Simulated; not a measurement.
# Bands by layer and vacuum level of the (100) face of CsCl-type ScCd (slab Sc3Cd2)

Aim: the bands that angle-resolved photoemission would see on the (100) face of CsCl-type ScCd (slab Sc3Cd2), and the vacuum level.

Program: an electronic-structure code. Level of theory: DFT, PBEsol, plane-wave PAW, default files, scalar-relativistic, in the first sound run; inputs show where later runs differ. Results are calculated unless marked as measured.

## (1) The structure

Symmetry: Pm-3m, No. 221, cubic system. Conventional cell: a = 3.526 Å, b = 3.526 Å, c = 3.526 Å, α = 90.00°, β = 90.00°, γ = 90.00°. Cd has 8 Sc at 3.05 Å nearest. Nearest to Sc lie 8 Cd at 3.05 Å. Farther neighbours are not listed.

## (2) The crystal that the slab is cut from

The crystal itself, as given and without relaxation, is the reference for what the surface changes.

Contents of input.yaml:

```yaml
crystal:
  lattice:
    - [3.52625559, 0.0, 0.0]
    - [0.0, 3.52625559, 0.0]
    - [0.0, 0.0, 3.52625559]
  atoms:
    - { symbol: Cd, position: [0.0, 0.0, 0.0] }
    - { symbol: Sc, position: [0.5, 0.5, 0.5] }
kpoints:
  mp_grid: { grid: [6, 6, 6] }
scf:
  occupations: { method: fermi_dirac, width: 0.05 }
  n_extra_bands: 4
hamiltonian:
  xc: pbesol
  pseudopotentials: { kind: paw }
output:
  forces: true
  stress: true
```

Command:

```console
$ dft run input.yaml --threads 4 --pin off --max-ram 8192MiB --backend cpu --events-out ev --progress --plain --runs-dir out
```

Numbers of over 12 decimals in the logs are rounded to 6 here.

The log of the run:

```text
scf.n_extra_bands = 4 over 16 filled bands (N_el = 31.0): the run solves 20 bands
Engine: dft, aarch64-unknown-linux-gnu
Pseudopotentials: kind: paw
Pseudopotential: Cd, paw, valence charge 20, recommended cutoff 420 eV (normal), Cd.paw
Pseudopotential: Sc, paw, valence charge 11, recommended cutoff 420 eV (normal), Sc.paw
Functional definition: PBEsol
  exchange = pbesol_x
  correlation = pbesol_c
Crystal: 2 atoms, lattice volume = 43.847 Å³
Basis set: ecut = 420 eV, 847 PW (Γ), exchange–correlation on 48×48×48 points (8 copies of the dense FFT grid, shifted against one another)
Bands: 20, of which v1, the nominal top of the filled ones, is band 16 counted from 1 (15 counted from 0)
Symmetry: 48 space group operations
Space group: Pm-3m (ITA 221), of the structure as read, at distance tolerance 3.5e-5 Å
k-points: 20 of 216
Non-local potential: Cd, projectors of the file, l = 0: 3, l = 1: 2, l = 2: 2, l = 3: 1
Non-local potential: Sc, projectors of the file, l = 0: 3, l = 1: 2, l = 2: 3, l = 3: 1
PAW form: soft (Blöchl's): semilocal exchange-correlation on the pseudo side does not see the compensation charge
PAW frozen core: Cd, regenerated for the run's functional, and the local potential with it (the file was generated under x = pbe(κ = 0.804, μ = 0.219515), c = pbe(β = 0.066725))
PAW frozen core: Sc, regenerated for the run's functional, and the local potential with it (the file was generated under x = pbe(κ = 0.804, μ = 0.219515), c = pbe(β = 0.066725))
PAW one-centre angular grid: Cd, 590 points (default); XC on 64 Gauss nodes
PAW one-centre angular grid: Sc, 590 points (default); XC on 64 Gauss nodes
Initial density: superposition of atomic densities (neutral atoms: chi_scale 0, normalization atom), corrected by the library's trained network
Initial wavefunctions: pseudopotential atomic-orbital guess
Functional: x = pbesol(κ = 0.804, μ = 0.123457), c = pbesol(β = 0.046)
SCF iter   1: F=—  HF=-10296.109536 eV  |F-HF|=—  |Δ(HF+E_count)|=         —  Δρ=6.66e-3  dr2=2.03e-2  ethr=1.77e-3  ⟨swp⟩=4.1  Hψ=1525  notcnv=0
preconditioner: auto → Kerker (q_TF=auto, 2.575 Å⁻¹)  [metal: Δε(μ)=0.053 eV  Ē_g=8.357 eV  σ=0.050 eV  W_gap=0.25  n_scr=18 (ndim 8)  ℏωp=21.7 eV  f_vac=0.000  D(μ)=2.24/eV (n_scr^D=18)]
SCF iter   2: F=—  HF=-10296.104273 eV  |F-HF|=—  |Δ(HF+E_count)|=   5.26e-3  Δρ=2.41e-3  dr2=2.98e-3  ethr=6.56e-5  ⟨swp⟩=3.0  Hψ=846  notcnv=0
SCF iter   3: F=—  HF=-10296.103397 eV  |F-HF|=—  |Δ(HF+E_count)|=   8.76e-4  Δρ=7.11e-4  dr2=1.55e-4  ethr=9.60e-6  ⟨swp⟩=3.0  Hψ=685  notcnv=0
SCF iter   4: F=—  HF=-10296.103393 eV  |F-HF|=—  |Δ(HF+E_count)|=   3.62e-6  Δρ=2.05e-4  dr2=1.20e-5  ethr=5.01e-7  ⟨swp⟩=2.1  Hψ=564  notcnv=0
SCF iter   5: F=—  HF=-10296.103313 eV  |F-HF|=—  |Δ(HF+E_count)|=   8.05e-5  Δρ=5.77e-5  dr2=1.53e-6  ethr=3.86e-8  ⟨swp⟩=2.0  Hψ=655  notcnv=0
SCF iter   6: F=-10296.103313 eV  HF=-10296.103313 eV  |F-HF|=2.33e-8  |Δ(HF+E_count)|=   9.48e-8  Δρ=1.29e-5  dr2=6.54e-8  ethr=3.23e-10  ⟨swp⟩=3.0  Hψ=1365  notcnv=0
SCF 1 converged in 6 iterations: F = -10296.103313 eV  dr2 = 6.54e-8
  greatest PAW one-centre occupation: 1.000 electrons in one spin orbital (limit 2), on the Cd atom at site 0 (counted from 0), in its partial waves of l = 0
SCF converged after 6 iterations
Free energy (F): -10296.103313 eV
Harris-Foulkes:  -10296.103313 eV  (|F-HF|=2.33e-8)
Internal energy: -10296.084057 eV  (E = F + TS)
E sigma→0 (E₀):  -10296.093685 eV
Entropy (-TS):   -0.019256 eV (-9.628 meV/atom)
Fermi energy:    12.428416 eV
--- Per-component energies (eV) ---
  E_band       = -569.189219
  E_kinetic    = 764.780778
  E_local      = -3984.943547  (includes V_loc(G=0)·N_el)
  E_nonlocal   = 117.191451
  E_hartree    = 1767.566571
  E_xc         = -279.849887
  E_vxc        = -350.995452  (∫ρ·V_xc dr)
  E_paw        = -4942.638117  (= ΣΔE_a)
  E_vpaw       = -650.370022  (= ΣTr[D̂ρ^β])
  E_aug_tail   = 0.000021  (compensation charges beyond the density's cutoff)
  E_ewald      = -3738.662313
  E_core_change = 0.470985  (= ΣΔE_core)
  E_smearing   = -0.019256  (= −TS)
  E_closure    = 0.000000  (closes the sum)
  Σ components = -10296.103313   (vs F -10296.103313, Δ=0.00e0)
--- Forces (eV/Å), atoms counted from 1 ---
  atom   1  Cd    -0.00000000     0.00000000    -0.00000000
  atom   2  Sc     0.00000000     0.00000000     0.00000000
  max |Σ_I F_I| component: 2.27e-29 eV/Å
--- Stress (GPa, compression-positive) ---
       -2.526766       0.000000       0.000000
        0.000000      -2.526766       0.000000
        0.000000       0.000000      -2.526766
  P = ⅓ Tr σ = -2.5268 GPa (-25.268 kbar)
```

The job ended after 5.3 s (4 threads of Arm Neoverse V2, shared host; peak memory 0.39 GiB; 1.7 s of CPU time).

Numbers from this step:

| Property | Result |
| --- | --- |
| free energy | -10296.1033 eV |
| energy at zero smearing | -10296.0937 eV |
| smearing term TS | 0.01926 eV |
| Fermi energy | 12.43 eV |
| symmetry operations | 48 |
| pressure | -2.527 GPa |

At -2.5 GPa the cell is away from the equilibrium volume of this level: left free, it would shrink.

## (3) Relaxation

System of this step: Sc3Cd2. The cell holds 5 atoms: 3 Sc and 2 Cd. Its edges and angles: a = 3.526 Å, b = 3.526 Å, c = 20.053 Å, α = 90.0°, β = 90.0°, γ = 90.0°. It derives from ScCd. How the cell was made: not stoichiometric; both faces alike. Regions: L1, 1 atom (1 Sc); L2, 1 atom (1 Cd); L3, 1 atom (1 Sc); rest, 2 atoms (1 Cd and 1 Sc). Vacuum lies along c.

Levels and vacuum steps follow bond lengths, so the atoms are relaxed first. 1 atoms are held to stand for the bulk.

Contents of input.yaml:

```yaml
crystal:
  lattice:
    - [3.52625559, 0.0, 0.0]
    - [0.0, 3.52625559, 0.0]
    - [0.0, 0.0, 20.05251118]
  atoms:
    - { symbol: Sc, position: [0.5, 0.5, 0.675851072] }
    - { symbol: Cd, position: [1.0, 1.0, 0.587925536] }
    - { symbol: Sc, position: [0.5, 0.5, 0.5] }
    - { symbol: Cd, position: [1.0, 1.0, 0.412074464] }
    - { symbol: Sc, position: [0.5, 0.5, 0.324148928] }
kpoints:
  mp_grid: { grid: [8, 8, 1] }
scf:
  occupations: { method: fermi_dirac, width: 0.05 }
  n_extra_bands: 8
hamiltonian:
  xc: pbesol
  pseudopotentials: { kind: paw }
output:
  forces: true
  write_potential: true
  volumetric_format: []
relax:
  f_tol: 0.03
  max_steps: 45
  constraints: [{ sites: [2] }]
```

The log of the run:

```text
[...]
Crystal: 5 atoms, lattice volume = 249.343 Å³
Basis set: ecut = 420 eV, 4847 PW (Γ), exchange–correlation on 48×48×270 points (8 copies of the dense FFT grid, shifted against one another)
Bands: 45, of which v1, the nominal top of the filled ones, is band 37 counted from 1 (36 counted from 0)
Symmetry: 16 space group operations
[...]
k-points: 15 of 64
[...]
SCF iter   1: F=—  HF=-22701.219477 eV  |F-HF|=—  |Δ(HF+E_count)|=         —  Δρ=4.80e-3  dr2=7.63e-2  ethr=1.77e-3  ⟨swp⟩=7.7  Hψ=2522  notcnv=0
[...]
SCF iter   6: F=-22701.203402 eV  HF=-22701.203404 eV  |F-HF|=1.64e-6  |Δ(HF+E_count)|=   1.19e-5  Δρ=3.03e-5  dr2=3.69e-6  ethr=3.08e-8  ⟨swp⟩=11.3  Hψ=5205  notcnv=0
SCF 1 converged in 6 iterations: F = -22701.203402 eV  dr2 = 3.69e-6
  Residual-converged pass: ⟨swp⟩=1.1  Hψ=736  notcnv=0  max |occ|·‖R‖ = 7.0e-9 eV (tolerance 1.0e-8 eV)  dr2=3.69e-6  dr2_onsite=9.21e-8  max |Δocc| = 4.7e-10
[...]
relax step   1: F+E_penalty+E_count = -22701.20340219 eV  Δ(F+E_penalty+E_count) = +0.000e0 eV  max|allowed force component| = 4.694e-1 eV/Å  Δτ_max = 0.0000 Å  (6 SCF iters, dr2 threshold 2.25e-5 eV, accepted)
[...]
iter 1 solved again at ethr=1.96e-3 eV; its pass at ethr=3.10e-3 eV (dr2=1.43e0 eV) is discarded
[...]
SCF iter   7: F=-22701.305911 eV  HF=-22701.305915 eV  |F-HF|=4.01e-6  |Δ(HF+E_count)|=   1.42e-6  Δρ=5.56e-5  dr2=1.18e-5  ethr=1.89e-8  ⟨swp⟩=11.3  Hψ=5897  notcnv=0
SCF 2 converged in 7 iterations: F = -22701.305911 eV  dr2 = 1.18e-5
relax step   2: F+E_penalty+E_count = -22701.30591122 eV  Δ(F+E_penalty+E_count) = -1.025e-1 eV  max|allowed force component| = 1.262e-1 eV/Å  Δτ_max = 0.1943 Å  (7 SCF iters, dr2 threshold 1.38e-5 eV, accepted)
SCF iter   1: F=—  HF=-22701.317883 eV  |F-HF|=—  |Δ(HF+E_count)|=         —  Δρ=2.37e-3  dr2=3.62e-2  ethr=1.40e-3  ⟨swp⟩=3.8  Hψ=1284  notcnv=0
[...]
SCF iter   7: F=-22701.313195 eV  HF=-22701.313195 eV  |F-HF|=4.06e-8  |Δ(HF+E_count)|=   4.13e-7  Δρ=1.05e-5  dr2=3.73e-7  ethr=1.36e-9  ⟨swp⟩=8.2  Hψ=4778  notcnv=0
SCF 3 converged in 7 iterations: F = -22701.313195 eV  dr2 = 3.73e-7
relax step   3: F+E_penalty+E_count = -22701.31319543 eV  Δ(F+E_penalty+E_count) = -7.284e-3 eV  max|allowed force component| = 4.142e-2 eV/Å  Δτ_max = 0.0421 Å  (7 SCF iters, dr2 threshold 9.95e-7 eV, accepted)
SCF iter   1: F=—  HF=-22701.314169 eV  |F-HF|=—  |Δ(HF+E_count)|=         —  Δρ=9.08e-4  dr2=1.18e-2  ethr=3.17e-5  ⟨swp⟩=2.7  Hψ=1188  notcnv=0
[...]
SCF iter   7: F=-22701.313665 eV  HF=-22701.313665 eV  |F-HF|=1.52e-8  |Δ(HF+E_count)|=   1.08e-7  Δρ=2.59e-6  dr2=1.64e-8  ethr=1.37e-10  ⟨swp⟩=9.2  Hψ=4164  notcnv=0
SCF 4 converged in 7 iterations: F = -22701.313665 eV  dr2 = 1.64e-8
relax step   4: F+E_penalty+E_count = -22701.31366480 eV  Δ(F+E_penalty+E_count) = -4.694e-4 eV  max|allowed force component| = 4.963e-3 eV/Å  Δτ_max = 0.0134 Å  (7 SCF iters, accepted)
NSCF: frozen V_eff on 15 k-points
the band table was solved once a step of the walk had ended and its energy, with any forces and stress, was formed, with the checks that follow a solve (2755 applications of the Hamiltonian). They found nothing against the state; the energy, forces and stress were not computed again (output.eigenvalues in the input reference)
WARN: The output density's exchange-correlation potential varies sharply where the density is thin. Do not read a vacuum level from v_tot or v_xc, or from such a field of the output density. On a cell that repeats whose density bears no net charge and no dipole along the vacuum's axis use v_es (v_loc + v_h of the components); under efield.dipole_correction with no amplitude use v_es + v_field, which holds any externa [...]
SCF converged after 7 iterations
Free energy (F): -22701.313665 eV
[...]
Internal energy: -22701.245588 eV  (E = F + TS)
E sigma→0 (E₀):  -22701.279627 eV
Entropy (-TS):   -0.068076 eV (-13.615 meV/atom)
Fermi energy:    3.749338 eV
[...]
--- Forces (eV/Å), atoms counted from 1 ---
  atom   1  Sc     0.00000000     0.00000000     0.00123014
  atom   2  Cd     0.00000000     0.00000000     0.00496269
  atom   3  Sc     0.00000000    -0.00000000     0.00000000
  atom   4  Cd     0.00000000     0.00000000    -0.00496269
  atom   5  Sc     0.00000000     0.00000000    -0.00123014
  max |Σ_I F_I| component: 1.08e-18 eV/Å
--- Band table (eV; the first three rows and the last of 15) ---
  k-point 0: bands = [... 33 lower, 2.3107, 3.6759, 3.7591, 3.7610, 3.8099, 3.8993, 3.9106, 4.5910, ... 4 higher]
  k-point 1: bands = [... 33 lower, 2.3998, 3.6649, 3.7352, 3.7687, 3.8209, 3.9240, 3.9834, 4.5999, ... 4 higher]
  k-point 2: bands = [... 33 lower, 2.5746, 2.9515, 3.5420, 3.7829, 3.9374, 4.0148, 4.2230, 4.7712, ... 4 higher]
  k-point 14: bands = [... 33 lower, 2.1085, 2.4232, 2.4232, 2.5229, 3.9447, 4.8422, 4.9738, 4.9738, ... 4 higher]
--- Relaxed structure (4 steps of the walk, 4 accepted, 0 SCFs on fresh bases) ---
  F+E_penalty+E_count = -22701.31366480 eV   max|allowed force component| = 4.963e-3 eV/Å
  atoms:
    - { symbol: Sc, position: [0.5, 0.5, 0.664003] }
    - { symbol: Cd, position: [1.0, 1.0, 0.586880] }
    - { symbol: Sc, position: [0.5, 0.5, 0.5] }
    - { symbol: Cd, position: [1.0, 1.0, 0.413120] }
    - { symbol: Sc, position: [0.5, 0.5, 0.335997] }
```

Wall time 7.7 s (4 threads); peak memory 0.74 GiB; 29 s of CPU time.

Step by step:

| step | energy less that of the first step (eV) | largest force component (eV/Å) |
| --- | --- | --- |
| 1 | 0.0000 | 0.4694 |
| 2 | -0.1025 | 0.1262 |
| 3 | -0.1098 | 0.0414 |
| 4 | -0.1103 | 0.0050 |

Forces are held to the 16 operations that the run works with; a distortion that breaks them can't arise in this run.

The atoms that moved most (Å):

| atom | dx | dy | dz | length |
| --- | --- | --- | --- | --- |
| Sc1 | 0.000 | 0.000 | -0.238 | 0.238 |
| Sc5 | 0.000 | 0.000 | 0.238 | 0.238 |
| Cd2 | 0.000 | 0.000 | -0.021 | 0.021 |
| Cd4 | 0.000 | 0.000 | 0.021 | 0.021 |

The relaxed structure:

```xyz
5
Lattice="3.5263 0.0000 0.0000 0.0000 3.5263 0.0000 0.0000 0.0000 20.0525" Properties=species:S:1:pos:R:3
Sc    1.7631    1.7631   13.3149
Cd    3.5263    3.5263   11.7684
Sc    1.7631    1.7631   10.0263
Cd    3.5263    3.5263    8.2841
Sc    1.7631    1.7631    6.7376
```

This step gave:

* free energy: -22701.3137 eV
* energy at zero smearing: -22701.2796 eV
* smearing term TS: 0.06808 eV
* Fermi energy: 3.749 eV
* symmetry operations: 16
* work function, upper face: 3.150 eV
* work function, lower face: 3.150 eV

The relaxation ends 22 meV an atom lower, with a largest force component of 0.0050 eV/Å on the free atoms.

## (4) Bands by layer

The main run: bands along the zone's path, each state's share in the top and middle regions, the DOS and the planar potential.

Contents of input.yaml:

```yaml
crystal:
  lattice:
    - [3.52625559, 0.0, 0.0]
    - [0.0, 3.52625559, 0.0]
    - [0.0, 0.0, 20.05251118]
  atoms:
    - { symbol: Sc, position: [0.5, 0.5, 0.6640028661] }
    - { symbol: Cd, position: [1.0, 1.0, 0.5868798898] }
    - { symbol: Sc, position: [0.5, 0.5, 0.5] }
    - { symbol: Cd, position: [1.0, 1.0, 0.4131201102] }
    - { symbol: Sc, position: [0.5, 0.5, 0.3359971339] }
kpoints:
  mp_grid: { grid: [10, 10, 1] }
scf:
  occupations: { method: fermi_dirac, width: 0.05 }
  n_extra_bands: 8
hamiltonian:
  xc: pbesol
  pseudopotentials: { kind: paw }
output:
  forces: true
  write_potential: true
  volumetric_format: []
  efg: { contact_densities: true }
  dos:
    projected: true
    de: 0.05
    e_range: [-30, 12]
    method: { smearing: { sigma: 0.15, scheme: gaussian } }
  eigenstates:
    kpoints:
      - [0.5, 0.5, 0.0]
      - [0.475, 0.475, 0.0]
      - [0.45, 0.45, 0.0]
      - [0.425, 0.425, 0.0]
      - [0.4, 0.4, 0.0]
      - [0.375, 0.375, 0.0]
      # [... 40 more points ...]
      - [0.5, 0.42857143, 0.0]
      - [0.5, 0.46428571, 0.0]
    e_range: [-8.0, 4.0]
    unfold:
      supercell_matrix: [[1, 0, 0], [0, 1, 0], [0, 0, 1]]
      layers:
        axis: 3
        edges: [0.136521, 0.43484, 0.43494, 0.565059, 0.565159, 0.863478]
```

The log of the run:

```text
[...]
Cd: output.efg is read without spin–orbit coupling, which moves field gradients at and beside such atoms by some per cent and up to a factor of two; PAW files take it under magnetization.noncollinear and magnetization.spin_orbit
[...]
Crystal: 5 atoms, lattice volume = 249.343 Å³
Basis set: ecut = 420 eV, 4847 PW (Γ), exchange–correlation on 48×48×270 points (8 copies of the dense FFT grid, shifted against one another)
Bands: 45, of which v1, the nominal top of the filled ones, is band 37 counted from 1 (36 counted from 0)
Symmetry: 16 space group operations
[...]
k-points: 21 of 100
[...]
SCF iter   1: F=—  HF=-22701.321438 eV  |F-HF|=—  |Δ(HF+E_count)|=         —  Δρ=4.79e-3  dr2=9.45e-2  ethr=1.77e-3  ⟨swp⟩=7.6  Hψ=3602  notcnv=0
[...]
SCF iter   9: F=-22701.307558 eV  HF=-22701.307558 eV  |F-HF|=1.14e-8  |Δ(HF+E_count)|=   1.55e-7  Δρ=1.73e-6  dr2=9.84e-9  ethr=1.37e-10  ⟨swp⟩=11.2  Hψ=6298  notcnv=0
SCF 1 converged in 9 iterations: F = -22701.307558 eV  dr2 = 9.84e-9
[...]
SCF converged after 9 iterations
Free energy (F): -22701.307558 eV
[...]
Internal energy: -22701.232709 eV  (E = F + TS)
E sigma→0 (E₀):  -22701.270133 eV
Entropy (-TS):   -0.074849 eV (-14.970 meV/atom)
Fermi energy:    3.751665 eV
[...]
--- Forces (eV/Å), atoms counted from 1 ---
  atom   1  Sc     0.00000000     0.00000000     0.00267877
  atom   2  Cd     0.00000000     0.00000000     0.00975870
  atom   3  Sc     0.00000000     0.00000000     0.00000000
  atom   4  Cd     0.00000000     0.00000000    -0.00975870
  atom   5  Sc     0.00000000     0.00000000    -0.00267877
  max |Σ_I F_I| component: 8.67e-19 eV/Å
--- PAW observables at the nuclei: V_zz in 10²¹ V/m², potentials from the cell's mean, atoms counted from 1 ---
  atom   1  Sc V_zz =    +4.330148   η = 0.0000   by run symmetry: allowed
            electrostatic potential = -2361.602532 V   contact ρ = 48428.225482 e/Å³
  atom   2  Cd V_zz =    +0.257776   η = 0.0000   by run symmetry: allowed
            electrostatic potential = -7698.894448 V   contact ρ = 1034444.821700 e/Å³
  atom   3  Sc V_zz =    -0.781745   η = 0.0000   by run symmetry: allowed
            electrostatic potential = -2362.134309 V   contact ρ = 48427.523857 e/Å³
  atom   4  Cd V_zz =    +0.257776   η = 0.0000   by run symmetry: allowed
            electrostatic potential = -7698.894448 V   contact ρ = 1034444.821700 e/Å³
  atom   5  Sc V_zz =    +4.330148   η = 0.0000   by run symmetry: allowed
            electrostatic potential = -2361.602532 V   contact ρ = 48428.225482 e/Å³
--- Band table (eV; the first three rows and the last of 21) ---
  k-point 0: bands = [... 33 lower, 2.3100, 3.6772, 3.7605, 3.7626, 3.8125, 3.9004, 3.9078, 4.5946, ... 4 higher]
  k-point 1: bands = [... 33 lower, 2.3681, 3.6988, 3.7415, 3.7741, 3.8114, 3.9171, 3.9495, 4.5948, ... 4 higher]
  k-point 2: bands = [... 33 lower, 2.5152, 3.3336, 3.6740, 3.7705, 3.8852, 3.9726, 4.1212, 4.6808, ... 4 higher]
  k-point 20: bands = [... 33 lower, 2.1090, 2.4219, 2.4219, 2.5216, 3.9491, 4.8453, 4.9768, 4.9768, ... 4 higher]
```

Elapsed: 8.9 s, on 4 threads; peak memory 0.85 GiB.

This step gave:

* free energy: -22701.3076 eV
* energy at zero smearing: -22701.2701 eV
* smearing term TS: 0.07485 eV
* Fermi energy: 3.752 eV
* zero of energy: Fermi level
* share of occupied states in no projected shell: 0.0314 of the occupied states in the window
* DOS at the Fermi level: 8.558 states/eV/cell

A(k,E), total over k along the path and E. Zero: Fermi level.

Values in eV⁻¹, 12 rows by 16 columns, each cell a mean:
```
4.4 5.2 4.8 5.3 4.3 4.0 3.9 3.9 4.1 4.2 3.8 3.7 4.3 5.6 5.4 4.4
1.4 1.6 2.6 3.4 6.0 6.7 6.6 6.5 5.6 4.5 5.0 5.4 5.0 2.8 1.5 1.4
0.5 1.0 3.4 4.3 1.8 1.0 1.1 1.1 1.8 1.6 1.6 1.9 2.1 2.6 1.8 0.5
5.2 5.1 2.8 0.8 1.1 1.2 1.2 1.2 1.3 2.2 1.1 0.2 0.3 0.8 3.0 5.1
1.8 0.4 0.2 0.9 0.6 0.2 0.2 0.2 0.3 1.2 1.3 1.2 1.2 1.5 1.8 1.9
1.1 1.0 0.1 0.1 0.8 0.8 0.2 0.5 1.0 0.2 0.8 0.5 1.0 1.4 1.3 1.1
0.5 1.2 0.9 0.1 0.1 0.5 1.1 0.8 0.1 0.1 0.8 2.2 1.7 1.5 1.2 0.5
0.1 0.3 1.1 0.9 0.1 0.1 0.1 0.1 0.1 0.6 1.1 1.2 1.1 0.5 0.1 0.1
0.0 0.0 0.5 0.8 1.1 0.4 0.1 0.2 0.9 0.9 0.8 0.1 0.1 0.1 0.0 0.0
0.0 0.0 0.1 0.8 0.6 0.9 1.1 1.1 0.5 0.9 0.1 0.0 0.0 0.0 0.0 0.0
0.0 0.0 0.0 0.1 0.8 0.9 0.4 0.7 1.0 0.2 0.0 0.0 0.0 0.0 0.0 0.0
0.0 0.0 0.0 0.0 0.1 0.3 0.9 0.6 0.1 0.0 0.0 0.0 0.0 0.0 0.0 0.0
```
Columns: k along the path (Å⁻¹) from 0 to 3.04; rows upwards: E (eV) from -7.7 to 1.29.

A(k,E), top over k along the path and E. Zero: Fermi level.

Ten even steps from '0' (0.00 eV⁻¹) to '9' (3.45 eV⁻¹), each cell a mean:
```
899875455554444555544445568998
113445753223333222222234675211
122345556654445566666666422221
000001246788888643345554320000
000125521000000121112222232000
113552121000000011010000123421
676321001122122212310000001256
321000100000000000210000112323
210000010000000001111221111012
011000001000000010010000010110
101100000110001100000001111001
001100000001110000001222210100
000110000000000000011111111000
000001000000000000011111000000
000010110000000001100000000000
000001011000000011010000000000
000000100110001100100000000000
000000010001110001000000000000
000000001000000010000000000000
000000000100000100000000000000
000000000001110000000000000000
000000000000000000000000000000
```
Columns: k along the path (Å⁻¹) from 0 to 3.04; rows upwards: E (eV) from -7.7 to 1.29.

(Part 1 of 4 ends here.)

[Logs are printed without paths, hosts, clocks, repeated set-up lines and the standing remarks that a program may print on its own settings, such as how far it seeks lower states.]

[Hosts, paths, dates, database ids (printed as entryN), source tags and the programs' standing remarks are cut or masked in the printed files.]

[Maps of the electrostatic potential energy from the program leave out the sawtooth potential of an applied field or a dipole correction, so their vacuum need not be flat; work functions include it.]
